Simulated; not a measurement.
Planning a GW calculation on GaAs (F-43m).

It takes space group F-43m (No. 216, cubic). The conventional cell has a = 5.654 Å, b = 5.654 Å, c = 5.654 Å, α = 90.00°, β = 90.00°, γ = 90.00°. Nearest to Ga lie 4 As at 2.45 Å. Nearest to As lie 4 Ga at 2.45 Å. Farther neighbours are not listed.

```
Ga As
1.0
     0.00000    2.82685    2.82685
     2.82685    0.00000    2.82685
     2.82685    2.82685    0.00000
Ga As
1 1
Direct
  0.00000 0.00000 0.00000
  0.25000 0.25000 0.25000
```

The cell and positions come from the Crystallography Open Database and are kept as given unless a step says otherwise. PAW set soft_2, made with PBE.

Runs so far (start PBE, default PAW files, 6×6×6 mesh). Times are wall times on 1 × NVIDIA H100 80GB HBM3 (shared by 6 runs) with 2 threads of AMD EPYC 7R13 (Zen 3), shared host, good to a factor of about two.

```tsv
bands summed	cutoff (eV)	gap on the mesh (eV)	time
61	60	1.354	10 s
148	120	1.281	15 s
```

Q: What should the next rung give, with 304 bands and screening to 200 eV, and where is the limit?

The error falls about as one over the bands when the cutoff rises with them. A line through the two highest rungs given predicts 1.254 eV; the run gave 1.151 eV, a miss of 0.103 eV, so the law fails here: the steps don't follow it yet. The two highest rungs put the limit near 1.028 eV, the pair below near 1.229 eV; neither can be trusted until a further rung is run.

Gaps are over the mesh's points; an edge off the mesh would be missed. Limits: not at the basis limit; mesh may overstate the screening; no spin-orbit coupling; coarse k mesh.

[Paths, hosts, dates, memory and timing lines, banners, echoed tables and standing remarks are left out of the program output.]

[Logs are printed without paths, hosts, clocks, repeated set-up lines and the standing remarks that a program may print on its own settings, such as how far it seeks lower states.]

[Runs of the session that timed out or met a known fault of the program may be left out.]

[Cells called generated may have been cut or substituted from an entry of the Crystallography Open Database or the Materials Project.]

[Hosts, paths, dates, database ids (printed as entryN), source tags and the programs' standing remarks are cut or masked in the printed files.]
